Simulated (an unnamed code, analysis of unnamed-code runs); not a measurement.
# V_La (−1) in a 90-atom cell of La2O3 (P-3m1)

Aim: the structure, spin and electronic states of V_La in La2O3 (P-3m1) with charge −1. The model is a cell of 90 host atoms with 1 La taken out.

Main program and level: unnamed code; plane-wave PAW DFT, PBE; relaxation and single points of a defect supercell at fixed charge in a uniform background.

## Step 1: The starting structure

The cell holds 89 atoms: 35 La and 54 O. Its edges and angles: a = 11.822 Å, b = 11.822 Å, c = 12.376 Å, α = 90.0°, β = 90.0°, γ = 120.0°. It derives from La2O3 (space group P-3m1). Nearest the centre at fractional (0.556, 0.444, 0.376): O34 at 2.37 Å, O73 at 2.37 Å, O43 at 2.37 Å, O42 at 2.46 Å, O79 at 2.74 Å, O89 at 2.74 Å, O49 at 2.74 Å, O47 at 3.73 Å. The cell carries charge −1.

Structure file:

```xyz
89
Lattice="11.8217 0.0000 0.0000 -5.9109 10.2379 0.0000 0.0000 0.0000 12.3757" Properties=species:S:1:pos:R:3 pbc="T T T"
La    1.9703    1.1375    4.6572
La    0.0000    2.2751    1.5307
O     1.9703    1.1375    2.1948
O     0.0000    2.2751    3.9931
O     0.0000    0.0000    0.0000
La    1.9703    1.1375   10.8450
La    0.0000    2.2751    7.7186
O     1.9703    1.1375    8.3826
O     0.0000    2.2751   10.1810
O     0.0000    0.0000    6.1879
La    0.0000    4.5502    4.6572
La   -1.9703    5.6877    1.5307
O     0.0000    4.5502    2.1948
O    -1.9703    5.6877    3.9931
O    -1.9703    3.4126    0.0000
La    0.0000    4.5502   10.8450
La   -1.9703    5.6877    7.7186
O     0.0000    4.5502    8.3826
O    -1.9703    5.6877   10.1810
O    -1.9703    3.4126    6.1879
La   -1.9703    7.9628    4.6572
La   -3.9406    9.1004    1.5307
O    -1.9703    7.9628    2.1948
O    -3.9406    9.1004    3.9931
O    -3.9406    6.8253    0.0000
La   -1.9703    7.9628   10.8450
La   -3.9406    9.1004    7.7186
O    -1.9703    7.9628    8.3826
O    -3.9406    9.1004   10.1810
O    -3.9406    6.8253    6.1879
La    5.9109    1.1375    4.6572
La    3.9406    2.2751    1.5307
O     5.9109    1.1375    2.1948
O     3.9406    2.2751    3.9931
O     3.9406    0.0000    0.0000
La    5.9109    1.1375   10.8450
La    3.9406    2.2751    7.7186
O     5.9109    1.1375    8.3826
O     3.9406    2.2751   10.1810
O     3.9406    0.0000    6.1879
La    1.9703    5.6877    1.5307
O     3.9406    4.5502    2.1948
O     1.9703    5.6877    3.9931
O     1.9703    3.4126    0.0000
La    3.9406    4.5502   10.8450
La    1.9703    5.6877    7.7186
O     3.9406    4.5502    8.3826
O     1.9703    5.6877   10.1810
O     1.9703    3.4126    6.1879
La    1.9703    7.9628    4.6572
La    0.0000    9.1004    1.5307
O     1.9703    7.9628    2.1948
O     0.0000    9.1004    3.9931
O     0.0000    6.8253    0.0000
La    1.9703    7.9628   10.8450
La    0.0000    9.1004    7.7186
O     1.9703    7.9628    8.3826
O     0.0000    9.1004   10.1810
O     0.0000    6.8253    6.1879
La    9.8514    1.1375    4.6572
La    7.8811    2.2751    1.5307
O     9.8514    1.1375    2.1948
O     7.8811    2.2751    3.9931
O     7.8811    0.0000    0.0000
La    9.8514    1.1375   10.8450
La    7.8811    2.2751    7.7186
O     9.8514    1.1375    8.3826
O     7.8811    2.2751   10.1810
O     7.8811    0.0000    6.1879
La    7.8811    4.5502    4.6572
La    5.9109    5.6877    1.5307
O     7.8811    4.5502    2.1948
O     5.9109    5.6877    3.9931
O     5.9109    3.4126    0.0000
La    7.8811    4.5502   10.8450
La    5.9109    5.6877    7.7186
O     7.8811    4.5502    8.3826
O     5.9109    5.6877   10.1810
O     5.9109    3.4126    6.1879
La    5.9109    7.9628    4.6572
La    3.9406    9.1004    1.5307
O     5.9109    7.9628    2.1948
O     3.9406    9.1004    3.9931
O     3.9406    6.8253    0.0000
La    5.9109    7.9628   10.8450
La    3.9406    9.1004    7.7186
O     5.9109    7.9628    8.3826
O     3.9406    9.1004   10.1810
O     3.9406    6.8253    6.1879
```

The host's dielectric constants go in as inputs: (4.91, 4.91, 4.84) for the electrons alone, (26.30, 26.30, 27.07) with the ions, from a response run on this crystal (DFPT, PBEsol) at that run's own cell.

The cell's shortest repeat is 11.8 Å.

## Step 2: Relaxing the atoms, PBE

Random displacements of about 0.05 Å break the site symmetry at the start, so that the relaxation can reach a distorted minimum if there is one. Forces are taken at the zone centre alone. The cell holds 1 electron more than the neutral one, with a uniform background that keeps it neutral on the whole.

File qm1.relax_smeared/input.yaml:

```yaml
crystal:
  lattice:
    - [3.94057268, -3.0e-08, 0.0]
    - [-1.97028632, 3.41263606, 0.0]
    - [0.0, 0.0, 6.1878595]
  atoms:
    - { symbol: La, position: [0.66666667, 0.33333333, 0.75262921] }
    - { symbol: La, position: [0.33333333, 0.66666667, 0.24737079] }
    - { symbol: O, position: [0.66666667, 0.33333333, 0.35468773] }
    - { symbol: O, position: [0.33333333, 0.66666667, 0.64531227] }
    - { symbol: O, position: [0.0, 0.0, 0.0] }
  supercell: [3, 3, 2]
  defects: [{ vacancy: 40 }]
total_charge: -1
basis:
  ecutwfc: 420
  xc_grid: 2
hamiltonian:
  xc: pbe
  pseudopotentials: { kind: paw, paw: { folder: soft_1 } }
kpoints:
  mp_grid: { grid: [1, 1, 1] }
scf:
  occupations: { method: fermi_dirac, width: 0.01 }
  max_iter: 80
output:
  forces: true
  charged_corrections: { epsilon: [4.91, 4.91, 4.84], static_epsilon: [26.3, 26.3, 27.07] }
relax:
  f_tol: 0.01
  max_steps: 80
  random_displacement: { amplitude: 0.05, seed: 3939 }
checkpoint:
  write: "../qm1.relax_smeared.run"
  compress: false
  write_wavefunctions: true
  write_every: 100000
```

The run is started by

```console
$ dft run input.yaml --threads 4 --pin off --max-ram 11304MiB --backend cpu --events-out ev --progress --plain --runs-dir out
```

Numbers of over 12 decimals in the logs are rounded to 6 here.

The program printed:

```text
[... repeated set-up lines and file paths are left out, and long positions are rounded to six places ...]
Engine: dft, aarch64-unknown-linux-gnu
Pseudopotentials: kind: paw
Pseudopotential: La, paw, valence charge 11, recommended cutoff 420 eV (normal), soft_1/La.paw
Pseudopotential: O, paw, valence charge 6, recommended cutoff 420 eV (normal), soft_1/O.paw
Functional definition: PBE
  parameter kappa = 0.804
  parameter beta = 0.066725
  exchange = pbe_x(kappa = kappa, mu = beta*pi^2/3)
  correlation = pbe_c(beta = beta)
Crystal: 89 atoms, lattice volume = 1497.829 Å³
Basis set: ecut = 420 eV, 29333 PW (Γ), exchange–correlation on 160×160×180 points (8 copies of the dense FFT grid, shifted against one another)
Bands: 444, of which v1, the nominal top of the filled ones, is band 355 counted from 1 (354 counted from 0)
Symmetry: 1 space group operations
k-points: 1
Non-local potential: La, projectors of the file, l = 0: 3, l = 1: 2, l = 2: 2, l = 3: 3
Non-local potential: O, projectors of the file, l = 0: 2, l = 1: 2, l = 2: 1
PAW form: soft (Blöchl's): semilocal exchange-correlation on the pseudo side does not see the compensation charge
PAW one-centre angular grid: La, 590 points (default); XC on 64 Gauss nodes
PAW one-centre angular grid: O, 110 points (default); XC on 64 Gauss nodes
Initial density: superposition of atomic densities (chi_scale 0.1, normalization cell, long waves kept (reshape's long-wave potential 0.41 eV rms))
Initial wavefunctions: pseudopotential atomic-orbital guess
Functional: x = pbe(κ = 0.804, μ = 0.219515), c = pbe(β = 0.066725)
SCF iter   1: F=—  HF=-249564.195088 eV  |F-HF|=—  |Δ(HF+E_count)|=         —  Δρ=7.60e-2  dr2=1.11e2  ethr=3.10e-3  ⟨swp⟩=5.0  Hψ=1832  notcnv=0  defer=1
preconditioner: auto → Resta (q_TF=auto, 2.409 Å⁻¹)  ε∞=5.7  [insulator: Δε(μ)=0.260 eV  Ē_g=11.254 eV  σ=0.010 eV  W_gap=1.00  n_scr=362 (ndim 8)  ℏωp=24.3 eV  f_vac=0.002  D(μ)=0.00/eV (n_scr^D=0)  ε∞_Penn≈5.7]
SCF iter   2: F=—  HF=-249553.300746 eV  |F-HF|=—  |Δ(HF+E_count)|=    1.09e1  Δρ=3.91e-2  dr2=2.98e1  ethr=3.10e-3  ⟨swp⟩=5.0  Hψ=855  notcnv=0  defer=79
SCF iter   3: F=—  HF=-249551.540380 eV  |F-HF|=—  |Δ(HF+E_count)|=    1.76e0  Δρ=2.80e-2  dr2=1.72e1  ethr=3.10e-3  ⟨swp⟩=5.0  Hψ=804  notcnv=0  defer=79
SCF iter   4: F=—  HF=-249552.613592 eV  |F-HF|=—  |Δ(HF+E_count)|=    1.07e0  Δρ=3.21e-2  dr2=2.00e1  ethr=2.43e-3  ⟨swp⟩=6.0  Hψ=671  notcnv=0  defer=79
SCF iter   5: F=—  HF=-249551.383026 eV  |F-HF|=—  |Δ(HF+E_count)|=    1.23e0  Δρ=2.28e-2  dr2=9.26e0  ethr=2.43e-3  ⟨swp⟩=5.0  Hψ=577  notcnv=0  defer=79
SCF iter   6: F=—  HF=-249550.793549 eV  |F-HF|=—  |Δ(HF+E_count)|=   5.89e-1  Δρ=1.31e-2  dr2=2.81e0  ethr=1.30e-3  ⟨swp⟩=3.0  Hψ=390  notcnv=0  defer=79
SCF iter   7: F=—  HF=-249550.706114 eV  |F-HF|=—  |Δ(HF+E_count)|=   8.74e-2  Δρ=8.79e-3  dr2=1.31e0  ethr=3.95e-4  ⟨swp⟩=5.0  Hψ=533  notcnv=0  defer=80
SCF iter   8: F=—  HF=-249551.006767 eV  |F-HF|=—  |Δ(HF+E_count)|=   3.01e-1  Δρ=1.75e-2  dr2=6.30e0  ethr=1.84e-4  ⟨swp⟩=7.0  Hψ=475  notcnv=0  defer=80  recentre
SCF iter   9: F=—  HF=-249550.794285 eV  |F-HF|=—  |Δ(HF+E_count)|=   2.12e-1  Δρ=8.80e-3  dr2=1.66e0  ethr=1.84e-4  ⟨swp⟩=4.0  Hψ=542  notcnv=0  defer=79
SCF iter  10: F=—  HF=-249550.783844 eV  |F-HF|=—  |Δ(HF+E_count)|=   1.04e-2  Δρ=7.76e-3  dr2=1.14e0  ethr=1.84e-4  ⟨swp⟩=1.0  Hψ=365  notcnv=0  defer=79
SCF iter  11: F=—  HF=-249550.778362 eV  |F-HF|=—  |Δ(HF+E_count)|=   5.48e-3  Δρ=4.97e-3  dr2=5.02e-1  ethr=1.61e-4  ⟨swp⟩=2.0  Hψ=367  notcnv=0  defer=79
SCF iter  12: F=—  HF=-249550.779611 eV  |F-HF|=—  |Δ(HF+E_count)|=   1.25e-3  Δρ=3.78e-3  dr2=3.07e-1  ethr=7.07e-5  ⟨swp⟩=2.0  Hψ=367  notcnv=0  defer=79
SCF iter  13: F=—  HF=-249550.779975 eV  |F-HF|=—  |Δ(HF+E_count)|=   3.64e-4  Δρ=3.45e-3  dr2=2.29e-1  ethr=4.33e-5  ⟨swp⟩=1.0  Hψ=365  notcnv=0  defer=79
SCF iter  14: F=—  HF=-249550.783211 eV  |F-HF|=—  |Δ(HF+E_count)|=   3.24e-3  Δρ=4.13e-3  dr2=3.27e-1  ethr=3.23e-5  ⟨swp⟩=5.0  Hψ=373  notcnv=0  defer=79
SCF iter  15: F=—  HF=-249550.780947 eV  |F-HF|=—  |Δ(HF+E_count)|=   2.26e-3  Δρ=2.92e-3  dr2=1.67e-1  ethr=3.23e-5  ⟨swp⟩=1.0  Hψ=365  notcnv=0  defer=79
SCF iter  16: F=—  HF=-249550.779070 eV  |F-HF|=—  |Δ(HF+E_count)|=   1.88e-3  Δρ=9.12e-4  dr2=1.52e-2  ethr=2.35e-5  ⟨swp⟩=1.0  Hψ=365  notcnv=0  defer=79
SCF iter  17: F=—  HF=-249550.779117 eV  |F-HF|=—  |Δ(HF+E_count)|=   4.66e-5  Δρ=1.40e-4  dr2=2.75e-4  ethr=2.14e-6  ⟨swp⟩=1.0  Hψ=365  notcnv=0  defer=79
SCF iter  18: F=—  HF=-249550.779794 eV  |F-HF|=—  |Δ(HF+E_count)|=   6.77e-4  Δρ=1.62e-4  dr2=4.18e-4  ethr=3.88e-8  ⟨swp⟩=2.0  Hψ=633  notcnv=0  defer=79
SCF iter  19: F=—  HF=-249550.779796 eV  |F-HF|=—  |Δ(HF+E_count)|=   1.65e-6  Δρ=1.52e-4  dr2=3.96e-4  ethr=3.88e-8  ⟨swp⟩=1.0  Hψ=365  notcnv=0  defer=79
SCF iter  20: F=—  HF=-249550.779791 eV  |F-HF|=—  |Δ(HF+E_count)|=   4.94e-6  Δρ=4.09e-5  dr2=3.77e-5  ethr=3.88e-8  ⟨swp⟩=1.0  Hψ=365  notcnv=0  defer=79
SCF iter  21: F=—  HF=-249550.779791 eV  |F-HF|=—  |Δ(HF+E_count)|=   1.80e-7  Δρ=1.94e-5  dr2=6.81e-6  ethr=5.31e-9  ⟨swp⟩=1.0  Hψ=365  notcnv=0  defer=79
SCF iter  22: F=—  HF=-249550.779791 eV  |F-HF|=—  |Δ(HF+E_count)|=   2.53e-8  Δρ=2.00e-5  dr2=8.88e-6  ethr=9.59e-10  ⟨swp⟩=1.0  Hψ=365  notcnv=0  defer=79
SCF iter  23: F=-249550.779789 eV  HF=-249550.779790 eV  |F-HF|=1.11e-6  |Δ(HF+E_count)|=   1.27e-7  Δρ=7.14e-6  dr2=1.22e-6  ethr=3.52e-10  ⟨swp⟩=3.0  Hψ=1180  notcnv=0
SCF 1 converged in 23 iterations: F = -249550.779789 eV  dr2 = 1.22e-6
  greatest PAW one-centre occupation: 0.971 electrons in one spin orbital (limit 2), on the La atom at site 45 (counted from 0), in its partial waves of l = 0
relax step   1: F+E_penalty+E_count = -249550.77978936 eV  Δ(F+E_penalty+E_count) = +0.000e0 eV  max|allowed force component| = 1.484e0 eV/Å  Δτ_max = 0.0000 Å  (23 SCF iters, dr2 threshold 2.50e-6 eV, accepted)
[... the SCF cycles and remarks between the steps are left out from here to the last step ...]
relax step   2: F+E_penalty+E_count = -249552.67034815 eV  Δ(F+E_penalty+E_count) = -1.891e0 eV  max|allowed force component| = 6.495e-1 eV/Å  Δτ_max = 0.1962 Å  (16 SCF iters, dr2 threshold 1.00e-4 eV, accepted)
relax step   3: F+E_penalty+E_count = -249553.23864216 eV  Δ(F+E_penalty+E_count) = -5.683e-1 eV  max|allowed force component| = 4.047e-1 eV/Å  Δτ_max = 0.2000 Å  (16 SCF iters, dr2 threshold 2.64e-5 eV, accepted)
relax step   4: F+E_penalty+E_count = -249553.37123173 eV  Δ(F+E_penalty+E_count) = -1.326e-1 eV  max|allowed force component| = 2.149e-1 eV/Å  Δτ_max = 0.2000 Å  (13 SCF iters, dr2 threshold 3.14e-5 eV, accepted)
relax step   5: F+E_penalty+E_count = -249553.43876914 eV  Δ(F+E_penalty+E_count) = -6.754e-2 eV  max|allowed force component| = 1.406e-1 eV/Å  Δτ_max = 0.2000 Å  (12 SCF iters, dr2 threshold 1.30e-5 eV, accepted)
relax step   6: F+E_penalty+E_count = -249553.47651978 eV  Δ(F+E_penalty+E_count) = -3.775e-2 eV  max|allowed force component| = 6.011e-2 eV/Å  Δτ_max = 0.1953 Å  (12 SCF iters, dr2 threshold 5.57e-6 eV, accepted)
relax step   7: F+E_penalty+E_count = -249553.48647751 eV  Δ(F+E_penalty+E_count) = -9.958e-3 eV  max|allowed force component| = 7.380e-2 eV/Å  Δτ_max = 0.0785 Å  (14 SCF iters, dr2 threshold 6.61e-7 eV, accepted)
relax step   8: F+E_penalty+E_count = -249553.49010599 eV  Δ(F+E_penalty+E_count) = -3.628e-3 eV  max|allowed force component| = 1.877e-2 eV/Å  Δτ_max = 0.0283 Å  (12 SCF iters, dr2 threshold 9.96e-7 eV, accepted)
SCF iter   1: F=—  HF=-249553.489791 eV  |F-HF|=—  |Δ(HF+E_count)|=         —  Δρ=4.23e-4  dr2=4.45e-3  ethr=2.13e-6  ⟨swp⟩=5.0  Hψ=1023  notcnv=0  defer=80
SCF iter   2: F=—  HF=-249553.489609 eV  |F-HF|=—  |Δ(HF+E_count)|=   1.82e-4  Δρ=2.22e-4  dr2=1.47e-3  ethr=6.27e-7  ⟨swp⟩=1.0  Hψ=511  notcnv=0  defer=80
SCF iter   3: F=—  HF=-249553.489551 eV  |F-HF|=—  |Δ(HF+E_count)|=   5.80e-5  Δρ=1.70e-4  dr2=1.19e-3  ethr=2.07e-7  ⟨swp⟩=2.0  Hψ=660  notcnv=0  defer=80
SCF iter   4: F=—  HF=-249553.489473 eV  |F-HF|=—  |Δ(HF+E_count)|=   7.84e-5  Δρ=9.28e-5  dr2=3.24e-4  ethr=1.67e-7  ⟨swp⟩=1.0  Hψ=364  notcnv=0  defer=80
SCF iter   5: F=—  HF=-249553.489450 eV  |F-HF|=—  |Δ(HF+E_count)|=   2.26e-5  Δρ=5.90e-5  dr2=1.19e-4  ethr=4.56e-8  ⟨swp⟩=1.0  Hψ=364  notcnv=0  defer=80
SCF iter   6: F=—  HF=-249553.489450 eV  |F-HF|=—  |Δ(HF+E_count)|=   2.24e-7  Δρ=4.59e-5  dr2=5.93e-5  ethr=1.68e-8  ⟨swp⟩=1.0  Hψ=364  notcnv=0  defer=80
SCF iter   7: F=—  HF=-249553.490481 eV  |F-HF|=—  |Δ(HF+E_count)|=   1.03e-3  Δρ=3.12e-5  dr2=2.63e-5  ethr=8.35e-9  ⟨swp⟩=2.0  Hψ=598  notcnv=0  defer=80
SCF iter   8: F=—  HF=-249553.490479 eV  |F-HF|=—  |Δ(HF+E_count)|=   1.96e-6  Δρ=1.74e-5  dr2=7.77e-6  ethr=3.70e-9  ⟨swp⟩=2.0  Hψ=390  notcnv=0  defer=80
SCF iter   9: F=—  HF=-249553.490479 eV  |F-HF|=—  |Δ(HF+E_count)|=   5.76e-7  Δρ=1.09e-5  dr2=3.13e-6  ethr=1.09e-9  ⟨swp⟩=3.0  Hψ=631  notcnv=0  defer=80
SCF iter  10: F=—  HF=-249553.490479 eV  |F-HF|=—  |Δ(HF+E_count)|=   1.55e-7  Δρ=7.85e-6  dr2=1.78e-6  ethr=4.41e-10  ⟨swp⟩=1.0  Hψ=364  notcnv=0  defer=80
SCF iter  11: F=—  HF=-249553.490478 eV  |F-HF|=—  |Δ(HF+E_count)|=   1.74e-7  Δρ=5.13e-6  dr2=7.28e-7  ethr=2.50e-10  ⟨swp⟩=2.0  Hψ=365  notcnv=0  defer=80
SCF iter  12: F=—  HF=-249553.490478 eV  |F-HF|=—  |Δ(HF+E_count)|=   7.63e-8  Δρ=2.57e-6  dr2=1.81e-7  ethr=1.03e-10  ⟨swp⟩=2.0  Hψ=506  notcnv=0  defer=80
SCF iter  13: F=-249553.490478 eV  HF=-249553.490478 eV  |F-HF|=4.80e-8  |Δ(HF+E_count)|=   1.84e-8  Δρ=1.34e-6  dr2=5.35e-8  ethr=1.41e-11  ⟨swp⟩=4.0  Hψ=1198  notcnv=0
SCF 9 converged in 13 iterations: F = -249553.490478 eV  dr2 = 5.35e-8
relax step   9: F+E_penalty+E_count = -249553.49047821 eV  Δ(F+E_penalty+E_count) = -3.722e-4 eV  max|allowed force component| = 7.716e-3 eV/Å  Δτ_max = 0.0053 Å  (13 SCF iters, accepted)
NSCF: frozen V_eff on 1 k-points
the band table was solved once a step of the walk had ended and its energy, with any forces and stress, was formed, with the checks that follow a solve (2412 applications of the Hamiltonian). They found nothing against the state; [...]
SCF converged after 13 iterations
Free energy (F): -249553.490478 eV
Harris-Foulkes:  -249553.490478 eV  (|F-HF|=4.80e-8)
Internal energy: -249553.455447 eV  (E = F + TS)
E sigma→0 (E₀):  -249553.472963 eV
Entropy (-TS):   -0.035031 eV (-0.394 meV/atom)
Fermi energy:    9.034833 eV
--- Per-component energies (eV) ---
  E_band       = -550.948663
  E_kinetic    = 15669.626228
  E_local      = -28817.669126  (includes V_loc(G=0)·N_el)
  E_nonlocal   = 5879.143310
  E_hartree    = 10849.916903
  E_xc         = -8934.065695
  E_vxc        = -10094.347515  (∫ρ·V_xc dr)
  E_paw        = -198361.747981  (= ΣΔE_a)
  E_vpaw       = -4887.576844  (= ΣTr[D̂ρ^β])
  E_aug_tail   = 0.040741  (compensation charges beyond the density's cutoff)
  E_ewald      = -45838.699828
  E_smearing   = -0.035031  (= −TS)
  E_closure    = 0.000000  (closes the sum)
  E_deformation_potential = -19.718287  (in the stress; not in F)
  Σ components = -249553.490478   (vs F -249553.490478, Δ=0.00e0)
--- Forces (eV/Å), atoms counted from 1 ---
  atom   1  La     0.00121560    -0.00166583    -0.00145175
  atom   2  La    -0.00192967    -0.00106249     0.00200124
  [... 31 atoms left out ...]
  atom  34  O     -0.00022983    -0.00214700    -0.00056432
  [... 2 atoms left out ...]
  atom  37  La    -0.00009543    -0.00476976    -0.00314863
  [... 4 atoms left out ...]
  atom  42  O     -0.00027994    -0.00009494    -0.00413863
  atom  43  O     -0.00183228     0.00095407    -0.00049668
  [... 3 atoms left out ...]
  atom  47  O     -0.00020490     0.00017558     0.00364893
  [... 1 atom left out ...]
  atom  49  O      0.00184549     0.00108862     0.00097823
  [... 23 atoms left out ...]
  atom  73  O      0.00206911     0.00104062    -0.00085842
  [... 2 atoms left out ...]
  atom  76  La     0.00413071     0.00245788    -0.00313713
  [... 2 atoms left out ...]
  atom  79  O     -0.00181117     0.00112798     0.00125210
  [... 9 atoms left out ...]
  atom  89  O      0.00019218    -0.00268005     0.00062854
  max |Σ_I F_I| component: 3.88e-5 eV/Å
--- Charged-cell corrections in eV (Makov–Payne, q = -1.000 e, ε = [26.300, 26.300, 27.070]) ---
  F (periodic)     = -249553.490478  (uncorrected; the corrections below are reported, never added to it)
  E_corr1          = +0.067539  (monopole, q²α_M/2ε̄L, of the cell on which ε is isotropic)
  F Makov-Payne    = -249553.422939  (F + E_corr1; no measured alignment; for a localised charge, not one spread in a band: unchecked)
  no potential alignment in this run, which stands beside a crystal: run the host's input off dft write-host-input, and read the two finished runs by dft place-levels (neither reads a slab, a wire or a sheet, whose cell leaves a vacuum)
--- Band table (eV) ---
  k-point 0: bands = ["-20.8341", "-20.7792", "-20.7279", "-20.7278", [... 436 left out ...] "14.2171", "14.2279", "14.2290", "14.2372"]
--- Relaxed structure (9 steps of the walk, 9 accepted, 0 SCFs on fresh bases) ---
  F+E_penalty+E_count = -249553.49047821 eV   max|allowed force component| = 7.716e-3 eV/Å
  atoms:
    - { symbol: La, position: [0.226189, 0.114921, 0.376454] }
    - { symbol: La, position: [0.109070, 0.221106, 0.121675] }
    [... 31 atoms left out ...]
    - { symbol: O, position: [0.437920, 0.208793, 0.316056] }
    [... 2 atoms left out ...]
    - { symbol: La, position: [0.445953, 0.224863, 0.622118] }
    [... 4 atoms left out ...]
    - { symbol: O, position: [0.555751, 0.444448, 0.101542] }
    - { symbol: O, position: [0.437914, 0.562274, 0.316064] }
    [... 3 atoms left out ...]
    - { symbol: O, position: [0.555747, 0.444440, 0.674475] }
    [... 1 atom left out ...]
    - { symbol: O, position: [0.306311, 0.319729, 0.511790] }
    [... 23 atoms left out ...]
    - { symbol: O, position: [0.791405, 0.562283, 0.316067] }
    [... 2 atoms left out ...]
    - { symbol: La, position: [0.775322, 0.554227, 0.622117] }
    [... 2 atoms left out ...]
    - { symbol: O, position: [0.680465, 0.319722, 0.511782] }
    [... 9 atoms left out ...]
    - { symbol: O, position: [0.680458, 0.693890, 0.511792] }
```

Wall time 4.1 min (4 threads of Arm Neoverse V1, shared host); peak memory 2.4 GiB.

Step by step:

```
step  energy less that of the first step (eV)  largest force component (eV/Å)
   1                                   0.0000                          1.4843
   2                                  -1.8906                          0.6495
   3                                  -2.4589                          0.4047
   4                                  -2.5914                          0.2149
   5                                  -2.6590                          0.1406
   6                                  -2.6967                          0.0601
   7                                  -2.7067                          0.0738
   8                                  -2.7103                          0.0188
   9                                  -2.7107                          0.0077
```

The atoms that moved most (Å, from the sites as typed, ahead of the random displacement, the mean shift of all atoms taken out):

```csv
atom,dx,dy,dz,length
O42,0.000,0.000,-0.940,0.940
O89,0.000,0.279,0.144,0.314
O79,0.241,-0.139,0.144,0.314
O49,-0.241,-0.139,0.144,0.314
O44,-0.257,-0.148,-0.086,0.309
O74,0.257,-0.148,-0.086,0.309
O84,0.000,0.296,-0.086,0.309
O43,-0.119,0.069,-0.083,0.161
```

The largest force component ends at 0.0077 eV/Å, within the tolerance of 0.01 eV/Å. The energy fell by 2.71 eV, counted from the randomly displaced start.

Neighbours of the ideal centre at the end:

```csv
atom,distance (Å)
O43,2.523
O34,2.525
O73,2.527
O49,3.053
O89,3.055
O79,3.057
O42,3.401
O47,3.690
```

(Continued in part 2 of 2.)

[Logs are printed without paths, hosts, clocks, repeated set-up lines and the standing remarks that a program may print on its own settings, such as how far it seeks lower states.]

[Hosts, paths, dates, database ids (printed as entryN), source tags and the programs' standing remarks are cut or masked in the printed files.]

[A defect's name tells the site on which it was built; relaxed atoms can leave that site.]

[For some hosts the program warned that the k-mesh of the response run may be too coarse for force constants and the static dielectric constant; such warnings are not shown here.]
